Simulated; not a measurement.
## CrCl3: parallel and opposed starts

Wanted: the moments of CrCl3 and the energy of each order that was tried.

Method: PBEsol with U = 3.5 eV on Cr d; plane-wave spin-polarised DFT, collinear, default PAW files, self-consistent single point.

## 1. The structure

The structure is trigonal, space group R-3 (No. 148). Conventional cell: a = 5.996 Å, b = 5.996 Å, c = 17.885 Å, α = 90.00°, β = 90.00°, γ = 120.00°. Cr has 6 Cl at 2.35 Å nearest. Nearest to Cl lie 2 Cr at 2.35 Å. Farther neighbours and most contacts between anions are not listed.

## 2. Run 1 (ferro ++)

The first start has every moment pointing the same way.

File input.yaml:

```yaml
crystal:
  lattice:
    - [2.9980550308, 1.7309278791, 5.9617363935]
    - [-2.9980550308, 1.7309278791, 5.9617363935]
    - [0.0, -3.4618557582, 5.9617363935]
  atoms:
    - { symbol: Cr, position: [0.33346941, 0.33346941, 0.33346941], spin: 3.0 }
    - { symbol: Cr, position: [0.66653059, 0.66653059, 0.66653059], spin: 3.0 }
    - { symbol: Cl, position: [0.7189922, 0.07437532, 0.43065408] }
    - { symbol: Cl, position: [0.92562468, 0.56934592, 0.2810078] }
    - { symbol: Cl, position: [0.07437532, 0.43065408, 0.7189922] }
    - { symbol: Cl, position: [0.56934592, 0.2810078, 0.92562468] }
    - { symbol: Cl, position: [0.2810078, 0.92562468, 0.56934592] }
    - { symbol: Cl, position: [0.43065408, 0.7189922, 0.07437532] }
magnetization:
  spin_polarized: true
kpoints:
  mp_grid: { grid: [6, 6, 6] }
hamiltonian:
  xc: pbesol
  hubbard:
    sites: [{ species: Cr, l: d, u_eff: 3.5 }]
    projectors: ortho-atomic
scf:
  occupations: { method: fermi_dirac, width: 0.1 }
checkpoint:
  write: ground.run
  compress: false
  write_wavefunctions: false
  write_every: 100000
```

The run is started by

```sh
$ dft run input.yaml --threads 8 --pin off --max-ram 15360MiB --backend cpu --events-out ev --progress --plain --runs-dir out
```

Numbers of over 12 decimals in the logs are rounded to 6 here.

The program printed:

```text
Engine: dft, aarch64-unknown-linux-gnu
Pseudopotentials: kind: paw
Pseudopotential: Cr, paw, valence charge 14, recommended cutoff 420 eV (normal), Cr.paw
Pseudopotential: Cl, paw, valence charge 7, recommended cutoff 420 eV (normal), Cl.paw
Functional definition: PBEsol
  exchange = pbesol_x
  correlation = pbesol_c
Crystal: 8 atoms, lattice volume = 185.628 Å³
Basis set: ecut = 420 eV, 3601 PW (Γ)
Bands: 46, of which v1, the nominal top of the filled ones, is band 35 counted from 1 (34 counted from 0)
Symmetry: 6 space group operations
Space group: R-3 (ITA 148), of the structure as read, at distance tolerance 5.7e-5 Å
Magnetic group: BNS 148.17 (UNI 1247), of the structure as read, at distance tolerance 5.7e-5 Å
k-points: 40 of 216
Non-local potential: Cr, projectors of the file, l = 0: 3, l = 1: 2, l = 2: 3, l = 3: 1
Non-local potential: Cl, projectors of the file, l = 0: 2, l = 1: 2, l = 2: 2
PAW form: soft (Blöchl's): semilocal exchange-correlation on the pseudo side does not see the compensation charge
PAW frozen core: Cr, regenerated for the run's functional, and the local potential with it (the file was generated under x = pbe(κ = 0.804, μ = 0.219515), c = pbe(β = 0.066725))
PAW frozen core: Cl, regenerated for the run's functional, and the local potential with it (the file was generated under x = pbe(κ = 0.804, μ = 0.219515), c = pbe(β = 0.066725))
PAW one-centre angular grid: Cr, 590 points (default); XC on 64 Gauss nodes
PAW one-centre angular grid: Cl, 110 points (default); XC on 64 Gauss nodes
Initial density: superposition of atomic densities (chi_scale 0.1, normalization cell, long waves kept (reshape's long-wave potential 0.17 eV rms))
Starting moments: Σ|m| = 6 μB on 2 of 8 sites
Initial wavefunctions: pseudopotential atomic-orbital guess
Functional: x = pbesol(κ = 0.804, μ = 0.123457), c = pbesol(β = 0.046)
SCF iter   1: F=—  HF=-13070.923022 eV  |F-HF|=—  |Δ(HF+E_count)|=         —  Δρ=6.80e-2 (↑6.80e-2 ↓4.26e-2)  dr2=4.05e1  dr2_m=5.99e-1  M=6.008 μB ∫|m|=7.853 μB  β_m=1.00  ethr=3.10e-3  ⟨swp⟩=8.6  Hψ=16264  notcnv=0
preconditioner: auto → Resta (q_TF=auto, 2.319 Å⁻¹)  ε∞=5.7  [insulator: Δε(μ)=0.727 eV  Ē_g=9.194 eV  σ=0.100 eV  W_gap=0.95  n_scr=34 (ndim 8)  ℏωp=20.0 eV  f_vac=0.070  D(μ)=0.47/eV (n_scr^D=0)  ε∞_Penn≈5.7]
spin=Collinear: Resta preconditioning applied to the charge; magnetization (m = ρ↑ − ρ↓) channel mixes plain (no charge-response kernel on spin).
SCF iter   2: F=—  HF=-13067.229737 eV  |F-HF|=—  |Δ(HF+E_count)|=    3.69e0  Δρ=2.90e-2 (↑2.90e-2 ↓1.34e-2)  dr2=2.69e0  dr2_m=1.76e-1  M=6.000 μB ∫|m|=7.500 μB  β_m=1.00  ethr=3.10e-3  ⟨swp⟩=3.5  Hψ=8486  notcnv=0  defer=145
SCF iter   3: F=—  HF=-13067.592702 eV  |F-HF|=—  |Δ(HF+E_count)|=   3.63e-1  Δρ=1.24e-2 (↑1.14e-2 ↓1.24e-2)  dr2=1.13e0  dr2_m=8.64e-3  M=6.000 μB ∫|m|=7.607 μB  β_m=1.00  ethr=3.10e-3  ⟨swp⟩=2.5  Hψ=6588  notcnv=0  defer=145
SCF iter   4: F=—  HF=-13067.744033 eV  |F-HF|=—  |Δ(HF+E_count)|=   1.51e-1  Δρ=1.00e-2 (↑1.00e-2 ↓3.19e-3)  dr2=3.48e-1  dr2_m=2.79e-2  M=6.000 μB ∫|m|=7.749 μB  β_m=1.00  ethr=1.61e-3  ⟨swp⟩=2.9  Hψ=7237  notcnv=0  defer=145
SCF iter   5: F=—  HF=-13067.869484 eV  |F-HF|=—  |Δ(HF+E_count)|=   1.25e-1  Δρ=1.12e-2 (↑1.12e-2 ↓2.81e-3)  dr2=4.52e-1  dr2_m=3.43e-2  M=6.000 μB ∫|m|=7.444 μB  β_m=0.30  ethr=4.97e-4  ⟨swp⟩=3.1  Hψ=7900  notcnv=0  defer=149
SCF iter   6: F=—  HF=-13067.933232 eV  |F-HF|=—  |Δ(HF+E_count)|=   6.37e-2  Δρ=4.94e-3 (↑4.94e-3 ↓7.74e-4)  dr2=6.31e-2  dr2_m=1.01e-2  M=6.000 μB ∫|m|=7.441 μB  β_m=1.00  ethr=4.97e-4  ⟨swp⟩=2.1  Hψ=4863  notcnv=0  defer=154
SCF iter   7: F=—  HF=-13067.989869 eV  |F-HF|=—  |Δ(HF+E_count)|=   5.66e-2  Δρ=8.87e-4 (↑8.87e-4 ↓5.97e-4)  dr2=1.77e-3  dr2_m=3.87e-4  M=6.000 μB ∫|m|=7.407 μB  β_m=1.00  ethr=9.02e-5  ⟨swp⟩=2.4  Hψ=6210  notcnv=0  defer=154
SCF iter   8: F=—  HF=-13068.019426 eV  |F-HF|=—  |Δ(HF+E_count)|=   2.96e-2  Δρ=7.09e-4 (↑3.80e-4 ↓7.09e-4)  dr2=1.74e-3  dr2_m=1.29e-4  M=6.000 μB ∫|m|=7.364 μB  β_m=0.30  ethr=2.52e-6  ⟨swp⟩=2.0  Hψ=6468  notcnv=0  defer=154
SCF iter   9: F=—  HF=-13068.035764 eV  |F-HF|=—  |Δ(HF+E_count)|=   1.63e-2  Δρ=1.17e-3 (↑1.17e-3 ↓3.55e-4)  dr2=1.84e-3  dr2_m=9.63e-4  M=6.000 μB ∫|m|=7.315 μB  β_m=0.30  ethr=2.49e-6  ⟨swp⟩=2.1  Hψ=5531  notcnv=0  defer=154
SCF iter  10: F=—  HF=-13068.045687 eV  |F-HF|=—  |Δ(HF+E_count)|=   9.92e-3  Δρ=1.06e-3 (↑1.06e-3 ↓4.85e-4)  dr2=9.51e-4  dr2_m=9.97e-4  M=6.000 μB ∫|m|=7.287 μB  β_m=0.30  ethr=2.49e-6  ⟨swp⟩=2.3  Hψ=5323  notcnv=0  defer=154
[...]
SCF iter  12: F=—  HF=-13068.055078 eV  |F-HF|=—  |Δ(HF+E_count)|=   3.58e-3  Δρ=9.50e-4 (↑9.50e-4 ↓5.24e-4)  dr2=5.09e-4  dr2_m=9.20e-4  M=6.000 μB ∫|m|=7.240 μB  β_m=0.30  ethr=4.17e-7  ⟨swp⟩=2.4  Hψ=5127  notcnv=0  defer=154
SCF iter  13: F=—  HF=-13068.057273 eV  |F-HF|=—  |Δ(HF+E_count)|=   2.20e-3  Δρ=8.23e-4 (↑8.23e-4 ↓5.17e-4)  dr2=2.84e-4  dr2_m=7.61e-4  M=6.000 μB ∫|m|=7.222 μB  β_m=0.30  ethr=4.17e-7  ⟨swp⟩=2.5  Hψ=5580  notcnv=0  defer=154
SCF iter  14: F=—  HF=-13068.058649 eV  |F-HF|=—  |Δ(HF+E_count)|=   1.38e-3  Δρ=6.98e-4 (↑6.98e-4 ↓4.95e-4)  dr2=1.32e-4  dr2_m=6.04e-4  M=6.000 μB ∫|m|=7.207 μB  β_m=0.30  ethr=4.06e-7  ⟨swp⟩=2.5  Hψ=5014  notcnv=0  defer=154
SCF iter  15: F=—  HF=-13068.059523 eV  |F-HF|=—  |Δ(HF+E_count)|=   8.74e-4  Δρ=5.25e-4 (↑5.25e-4 ↓4.94e-4)  dr2=4.95e-6  dr2_m=4.41e-4  M=6.000 μB ∫|m|=7.195 μB  β_m=0.30  ethr=1.89e-7  ⟨swp⟩=2.5  Hψ=6042  notcnv=0  defer=154
Mixer restart at iter 15: flushing history
spin-set hold released at iteration 15 (site moments' squared step at or under half its running peak, from the soft ceiling on): the magnetisation degrees of freedom join the quasi-Newton model from the next iteration; the mixer history was flushed
SCF iter  16: F=—  HF=-13068.060106 eV  |F-HF|=—  |Δ(HF+E_count)|=   5.83e-4  Δρ=5.27e-4 (↑5.27e-4 ↓4.11e-4)  dr2=4.06e-5  dr2_m=3.74e-4  M=6.000 μB ∫|m|=7.184 μB  β_m=0.42  ethr=7.07e-9  ⟨swp⟩=2.0  Hψ=6256  notcnv=0  defer=159
SCF iter  17: F=—  HF=-13068.061202 eV  |F-HF|=—  |Δ(HF+E_count)|=   1.10e-3  Δρ=3.12e-4 (↑1.05e-4 ↓3.12e-4)  dr2=2.08e-4  dr2_m=4.54e-5  M=6.000 μB ∫|m|=7.151 μB  β_m=0.49  ethr=7.07e-9  ⟨swp⟩=3.0  Hψ=8243  notcnv=0  defer=159
SCF iter  18: F=—  HF=-13068.061322 eV  |F-HF|=—  |Δ(HF+E_count)|=   1.20e-4  Δρ=8.66e-5 (↑8.66e-5 ↓7.62e-5)  dr2=2.37e-6  dr2_m=1.06e-5  M=6.000 μB ∫|m|=7.127 μB  β_m=0.74  ethr=7.07e-9  ⟨swp⟩=3.3  Hψ=7386  notcnv=0  defer=159
SCF iter  19: F=—  HF=-13068.061337 eV  |F-HF|=—  |Δ(HF+E_count)|=   1.45e-5  Δρ=1.74e-5 (↑1.22e-5 ↓1.74e-5)  dr2=1.93e-6  dr2_m=4.64e-8  M=6.000 μB ∫|m|=7.125 μB  β_m=0.85  ethr=3.39e-9  ⟨swp⟩=2.0  Hψ=6320  notcnv=0  defer=159
SCF iter  20: F=-13068.061337 eV  HF=-13068.061337 eV  |F-HF|=7.19e-8  |Δ(HF+E_count)|=   5.30e-8  Δρ=3.46e-6 (↑3.46e-6 ↓2.21e-6)  dr2=7.49e-8  dr2_m=2.17e-9  M=6.000 μB ∫|m|=7.125 μB  ethr=1.43e-10  ⟨swp⟩=2.0  Hψ=8848  notcnv=0
SCF 1 converged in 20 iterations: F = -13068.061337 eV  dr2 = 7.49e-8
  greatest PAW one-centre occupation: 1.000 electrons in one spin orbital (limit 2), on the Cr atom at site 1 (counted from 0), in its partial waves of l = 0
SCF converged after 20 iterations
Magnetization: 6.0000 μB (38.0000 up, 32.0000 down)
Absolute magnetization: 7.1210 μB (∫|ρ↑−ρ↓|, with the PAW one-centre terms)
Spin contamination: 0.1837 ħ² per cell (⟨S²⟩ above its minimum at these occupations)
Per-site moments (μB) at R_I (Å): [(2.821741, 0.969680), (2.821741, 0.969680), (-0.066369, 0.969680), (-0.066369, 0.969680), (-0.066369, 0.969680), (-0.066369, 0.969680), (-0.066369, 0.969680), (-0.066369, 0.969680)]
Free energy (F): -13068.061337 eV
Harris-Foulkes:  -13068.061337 eV  (|F-HF|=7.19e-8)
Internal energy: -13068.061311 eV  (E = F + TS)
E sigma→0 (E₀):  -13068.061324 eV
Entropy (-TS):   -0.000026 eV (-0.003 meV/atom)
Fermi energy:    4.076429 eV
--- Per-component energies (eV) ---
  E_band       = -833.095784
  E_kinetic    = 1641.174046
  E_local      = -7041.417031  (includes V_loc(G=0)·N_el)
  E_nonlocal   = 338.228205
  E_hartree    = 2887.029647
  E_xc         = -907.706341
  E_vxc        = -1076.152248  (∫ρ·V_xc dr)
  E_hubbard    = 3.787871  (on-site DFT+U / exact-exchange correction)
  E_vhub       = -8.193554  (the Hubbard potential's part of the band-sum identity)
  E_paw        = -6186.381819  (= ΣΔE_a)
  E_vpaw       = -460.771496  (= ΣTr[D̂ρ^β])
  E_aug_tail   = 0.001306  (compensation charges beyond the density's cutoff)
  E_ewald      = -3803.567786
  E_core_change = 0.790592  (= ΣΔE_core)
  E_smearing   = -0.000026  (= −TS)
  E_closure    = 0.000000  (closes the sum)
  Σ components = -13068.061337   (vs F -13068.061337, Δ=0.00e0)
Occupation matrices written to <dir>
```

Wall time 19 s (8 threads of Arm Neoverse N1, shared host); peak memory 1.1 GiB.

Site moment by atom:

```csv
atom,site moment (μB)
Cr1,2.82
Cr2,2.82
Cl3,-0.07
Cl4,-0.07
Cl5,-0.07
Cl6,-0.07
Cl7,-0.07
Cl8,-0.07
```

The run ends ferromagnetic, with moments up to 2.82 μB.

## 3. Order 2, typed as antiferro +−

Opposed moments come next; the k mesh has the same density, so that energies compare.

The shells start from the occupation matrices of the lowest run so far, in the hope that the orders share one orbital state.

File input.yaml:

```yaml
crystal:
  lattice:
    - [2.9980550308, 1.7309278791, 5.9617363935]
    - [-2.9980550308, 1.7309278791, 5.9617363935]
    - [0.0, -3.4618557582, 5.9617363935]
  atoms:
    - { symbol: Cr, position: [0.33346941, 0.33346941, 0.33346941], spin: 3.0 }
    - { symbol: Cr, position: [0.66653059, 0.66653059, 0.66653059], spin: -3.0 }
    - { symbol: Cl, position: [0.7189922, 0.07437532, 0.43065408] }
    - { symbol: Cl, position: [0.92562468, 0.56934592, 0.2810078] }
    - { symbol: Cl, position: [0.07437532, 0.43065408, 0.7189922] }
    - { symbol: Cl, position: [0.56934592, 0.2810078, 0.92562468] }
    - { symbol: Cl, position: [0.2810078, 0.92562468, 0.56934592] }
    - { symbol: Cl, position: [0.43065408, 0.7189922, 0.07437532] }
magnetization:
  spin_polarized: true
kpoints:
  mp_grid: { grid: [6, 6, 6] }
hamiltonian:
  xc: pbesol
  hubbard:
    occupation_matrices:
      a0_more:
        matrix:
          - [0.9876, 0.0, 0.0, 0.0, 0.0]
          - [0.0, 0.6132, 0.0, 0.2643, -0.0004]
          - [0.0, 0.0, 0.6132, -0.0004, -0.2643]
          - [0.0, 0.2643, -0.0004, 0.8028, 0.0]
          - [0.0, -0.0004, -0.2643, 0.0, 0.8028]
      a0_less:
        matrix:
          - [0.0663, 0.0, 0.0, 0.0, 0.0]
          - [0.0, 0.1813, 0.0, -0.0781, 0.0001]
          - [0.0, 0.0, 0.1813, 0.0001, 0.0781]
          - [0.0, -0.0781, 0.0001, 0.1285, 0.0]
          - [0.0, 0.0001, 0.0781, 0.0, 0.1285]
      a1_more:
        matrix:
          - [0.9876, 0.0, 0.0, 0.0, 0.0]
          - [0.0, 0.6132, 0.0, 0.2643, -0.0004]
          - [0.0, 0.0, 0.6132, -0.0004, -0.2643]
          - [0.0, 0.2643, -0.0004, 0.8028, 0.0]
          - [0.0, -0.0004, -0.2643, 0.0, 0.8028]
      a1_less:
        matrix:
          - [0.0663, 0.0, 0.0, 0.0, 0.0]
          - [0.0, 0.1813, 0.0, -0.0781, 0.0001]
          - [0.0, 0.0, 0.1813, 0.0001, 0.0781]
          - [0.0, -0.0781, 0.0001, 0.1285, 0.0]
          - [0.0, 0.0001, 0.0781, 0.0, 0.1285]
    sites:
      - { site: 0, l: d, u_eff: 3.5, starting_ns: [{ spin: up, occupation_matrix: a0_more }, { spin: down, occupation_matrix: a0_less }] }
      - { site: 1, l: d, u_eff: 3.5, starting_ns: [{ spin: up, occupation_matrix: a1_less }, { spin: down, occupation_matrix: a1_more }] }
    projectors: ortho-atomic
scf:
  occupations: { method: fermi_dirac, width: 0.1 }
  lower_state_search: "off"
checkpoint:
  write: ground.run
  compress: false
  write_wavefunctions: false
  write_every: 100000
```

The program printed:

```text
[...]
Crystal: 8 atoms, lattice volume = 185.628 Å³
Basis set: ecut = 420 eV, 3601 PW (Γ)
Bands: 46, of which v1, the nominal top of the filled ones, is band 35 counted from 1 (34 counted from 0)
Symmetry: 3 space group operations
[...]
k-points: 40 of 216 (time reversal used)
[...]
Starting moments: Σ|m| = 6 μB on 2 of 8 sites
Starting magnetic order: antiferromagnet; an inversion exchanges its spin sublattices: spin-degenerate at every k-point
[...]
SCF iter   1: F=—  HF=-13070.730953 eV  |F-HF|=—  |Δ(HF+E_count)|=         —  Δρ=4.74e-2 (↑4.74e-2 ↓4.74e-2)  dr2=2.94e1  dr2_m=4.17e-1  M=-0.000 μB ∫|m|=7.162 μB  β_m=1.00  ethr=3.10e-3  ⟨swp⟩=8.5  Hψ=16336  notcnv=0
[...]
SCF iter   9: F=—  HF=-13068.010996 eV  |F-HF|=—  |Δ(HF+E_count)|=   2.97e-3  Δρ=3.45e-4 (↑3.45e-4 ↓3.45e-4)  dr2=2.81e-4  dr2_m=1.42e-4  M=-0.000 μB ∫|m|=6.996 μB  β_m=0.30  ethr=9.24e-7  ⟨swp⟩=2.1  Hψ=6030  notcnv=0  defer=320
[...]
spin-set hold released at iteration 9 (site moments contracting): the magnetisation degrees of freedom join the quasi-Newton model from the next iteration; the mixer history was flushed
SCF iter  10: F=—  HF=-13068.012489 eV  |F-HF|=—  |Δ(HF+E_count)|=   1.49e-3  Δρ=2.32e-4 (↑2.32e-4 ↓2.32e-4)  dr2=3.75e-5  dr2_m=8.19e-5  M=-0.000 μB ∫|m|=6.991 μB  β_m=0.64  ethr=4.02e-7  ⟨swp⟩=2.0  Hψ=5038  notcnv=0  defer=320
[...]
SCF iter  15: F=-13068.014342 eV  HF=-13068.014342 eV  |F-HF|=6.94e-9  |Δ(HF+E_count)|=   1.62e-8  Δρ=7.20e-7 (↑7.18e-7 ↓7.20e-7)  dr2=6.59e-9  dr2_m=3.10e-10  M=-0.000 μB ∫|m|=6.960 μB  ethr=1.43e-10  ⟨swp⟩=2.1  Hψ=6807  notcnv=0
SCF 1 converged in 15 iterations: F = -13068.014342 eV  dr2 = 6.59e-9
[...]
SCF converged after 15 iterations
Magnetization: -0.0000 μB (35.0000 up, 35.0000 down)
Absolute magnetization: 6.9534 μB (∫|ρ↑−ρ↓|, with the PAW one-centre terms)
[...]
Per-site moments (μB) at R_I (Å): [(2.787833, 0.969680), (-2.787833, 0.969680), (7.662292725695693e-5, 0.969680), (-7.662071117029718e-5, 0.969680), (7.66229272564592e-5, 0.969680), (-7.662071117024557e-5, 0.969680), (-7.662071117041963e-5, 0.969680), (7.662292725669323e-5, 0.969680)]
Free energy (F): -13068.014342 eV
[...]
Internal energy: -13068.014325 eV  (E = F + TS)
E sigma→0 (E₀):  -13068.014333 eV
Entropy (-TS):   -0.000017 eV (-0.002 meV/atom)
Fermi energy:    4.035282 eV
[...]
--- Specified on-site occupations, and those of the state reported ---
  electrons in the specified blocks: 9.0110 specified, 9.0116 found
  site 0 (l=d) ↑: largest change of an orbital's occupation 0.0097; electrons 3.8196 specified, 3.8026 found; spectral distance 0.0131
  site 1 (l=d) ↓: largest change of an orbital's occupation 0.0097; electrons 3.8196 specified, 3.8026 found; spectral distance 0.0131
[...]
Occupation matrices written to <dir>
```

The job ended after 23 s (8 threads; peak memory 1 GiB; 2.9 min of CPU time).

Site moment by atom:

```csv
atom,site moment (μB)
Cr1,2.79
Cr2,-2.79
Cl3,0.00
Cl4,0.00
Cl5,0.00
Cl6,0.00
Cl7,0.00
Cl8,0.00
```

The run ends antiferromagnetic, with moments up to 2.79 μB, 5.87 meV an atom above the first run in free energy.

## 4. Run 3 (antiferro q=(0,1/2,1/2) +−−+)

Wavevectors q are in fractions of the reciprocal vectors of the first cell as typed.

The shells start from the occupation matrices of the lowest run so far, in the hope that the orders share one orbital state.

This order needs a doubled cell of 16 atoms.

File input.yaml:

```yaml
crystal:
  lattice:
    - [2.9980550308, 1.7309278791, 5.9617363935]
    - [-5.9961100616, 3.4618557582, 11.923472787]
    - [-2.9980550308, -1.7309278791, 11.923472787]
  atoms:
    - { symbol: Cr, position: [0.33346941, 0.0, 0.33346941], spin: 3.0 }
    - { symbol: Cr, position: [0.33346941, 0.5, 0.33346941], spin: -3.0 }
    - { symbol: Cr, position: [0.66653059, 0.0, 0.66653059], spin: -3.0 }
    - { symbol: Cr, position: [0.66653059, 0.5, 0.66653059], spin: 3.0 }
    - { symbol: Cl, position: [0.7189922, 0.82186062, 0.43065408] }
    - { symbol: Cl, position: [0.7189922, 0.32186062, 0.43065408] }
    - { symbol: Cl, position: [0.92562468, 0.14416906, 0.2810078] }
    - { symbol: Cl, position: [0.92562468, 0.64416906, 0.2810078] }
    - { symbol: Cl, position: [0.07437532, 0.85583094, 0.7189922] }
    - { symbol: Cl, position: [0.07437532, 0.35583094, 0.7189922] }
    - { symbol: Cl, position: [0.56934592, 0.67769156, 0.92562468] }
    - { symbol: Cl, position: [0.56934592, 0.17769156, 0.92562468] }
    - { symbol: Cl, position: [0.2810078, 0.17813938, 0.56934592] }
    - { symbol: Cl, position: [0.2810078, 0.67813938, 0.56934592] }
    - { symbol: Cl, position: [0.43065408, 0.32230844, 0.07437532] }
    - { symbol: Cl, position: [0.43065408, 0.82230844, 0.07437532] }
magnetization:
  spin_polarized: true
kpoints:
  mp_grid: { grid: [6, 3, 6] }
hamiltonian:
  xc: pbesol
  hubbard:
    occupation_matrices:
      a0_more:
        matrix:
          - [0.9876, 0.0, 0.0, 0.0, 0.0]
          - [0.0, 0.6132, 0.0, 0.2643, -0.0004]
          - [0.0, 0.0, 0.6132, -0.0004, -0.2643]
          - [0.0, 0.2643, -0.0004, 0.8028, 0.0]
          - [0.0, -0.0004, -0.2643, 0.0, 0.8028]
      a0_less:
        matrix:
          - [0.0663, 0.0, 0.0, 0.0, 0.0]
          - [0.0, 0.1813, 0.0, -0.0781, 0.0001]
          - [0.0, 0.0, 0.1813, 0.0001, 0.0781]
          - [0.0, -0.0781, 0.0001, 0.1285, 0.0]
          - [0.0, 0.0001, 0.0781, 0.0, 0.1285]
      a1_more:
        matrix:
          - [0.9876, 0.0, 0.0, 0.0, 0.0]
          - [0.0, 0.6132, 0.0, 0.2643, -0.0004]
          - [0.0, 0.0, 0.6132, -0.0004, -0.2643]
          - [0.0, 0.2643, -0.0004, 0.8028, 0.0]
          - [0.0, -0.0004, -0.2643, 0.0, 0.8028]
      a1_less:
        matrix:
          - [0.0663, 0.0, 0.0, 0.0, 0.0]
          - [0.0, 0.1813, 0.0, -0.0781, 0.0001]
          - [0.0, 0.0, 0.1813, 0.0001, 0.0781]
          - [0.0, -0.0781, 0.0001, 0.1285, 0.0]
          - [0.0, 0.0001, 0.0781, 0.0, 0.1285]
    sites:
      - { site: 0, l: d, u_eff: 3.5, starting_ns: [{ spin: up, occupation_matrix: a0_more }, { spin: down, occupation_matrix: a0_less }] }
      - { site: 1, l: d, u_eff: 3.5, starting_ns: [{ spin: up, occupation_matrix: a0_less }, { spin: down, occupation_matrix: a0_more }] }
      - { site: 2, l: d, u_eff: 3.5, starting_ns: [{ spin: up, occupation_matrix: a1_less }, { spin: down, occupation_matrix: a1_more }] }
      - { site: 3, l: d, u_eff: 3.5, starting_ns: [{ spin: up, occupation_matrix: a1_more }, { spin: down, occupation_matrix: a1_less }] }
    projectors: ortho-atomic
scf:
  occupations: { method: fermi_dirac, width: 0.1 }
  lower_state_search: "off"
checkpoint:
  write: ground.run
  compress: false
  write_wavefunctions: false
  write_every: 100000
```

The program printed:

```text
[...]
Crystal: 16 atoms, lattice volume = 371.255 Å³
Basis set: ecut = 420 eV, 7217 PW (Γ)
Bands: 92, of which v1, the nominal top of the filled ones, is band 70 counted from 1 (69 counted from 0)
Symmetry: 2 space group operations
[...]
k-points: 56 of 108
[...]
Starting moments: Σ|m| = 12 μB on 4 of 16 sites
[...]
Free energy (F): -26136.083622 eV
[...]
Internal energy: -26136.083588 eV  (E = F + TS)
E sigma→0 (E₀):  -26136.083605 eV
Entropy (-TS):   -0.000034 eV (-0.002 meV/atom)
Fermi energy:    4.039040 eV
[...]
--- Specified on-site occupations, and those of the state reported ---
  electrons in the specified blocks: 18.0220 specified, 18.0199 found
[...]
Occupation matrices written to <dir>
[key lines of the parts left out:]
SCF converged after 15 iterations
Magnetization: 0.0000 μB (70.0000 up, 70.0000 down)
```

Elapsed: 55 s, on 8 threads; peak memory 4 GiB.

Site moment by atom:

| atom | site moment (μB) |
| --- | --- |
| Cr1 | 2.81 |
| Cr2 | -2.81 |
| Cr3 | -2.81 |
| Cr4 | 2.81 |
| Cl5 | -0.06 |
| Cl6 | 0.06 |
| Cl7 | 0.00 |
| Cl8 | 0.00 |
| Cl9 | 0.00 |
| Cl10 | 0.00 |
| Cl11 | 0.06 |
| Cl12 | -0.06 |
| Cl13 | 0.06 |
| Cl14 | -0.06 |
| Cl15 | -0.06 |
| Cl16 | 0.06 |

The run ends antiferromagnetic, with moments up to 2.81 μB, 2.44 meV an atom above the first run in free energy.

(Part 1 of 2 ends here.)

[Logs and program files are shortened in this print: banners, set-up blocks, solver, clock and traceback lines can be left out without a mark of their own.]

[Logs are printed without paths, hosts, clocks, repeated set-up lines and the standing remarks that a program may print on its own settings, such as how far it seeks lower states.]

[Hosts, paths, dates, database ids (printed as entryN), source tags and the programs' standing remarks are cut or masked in the printed files.]

[Where a cell is said to come from a database of computed structures, the database is the Materials Project.]
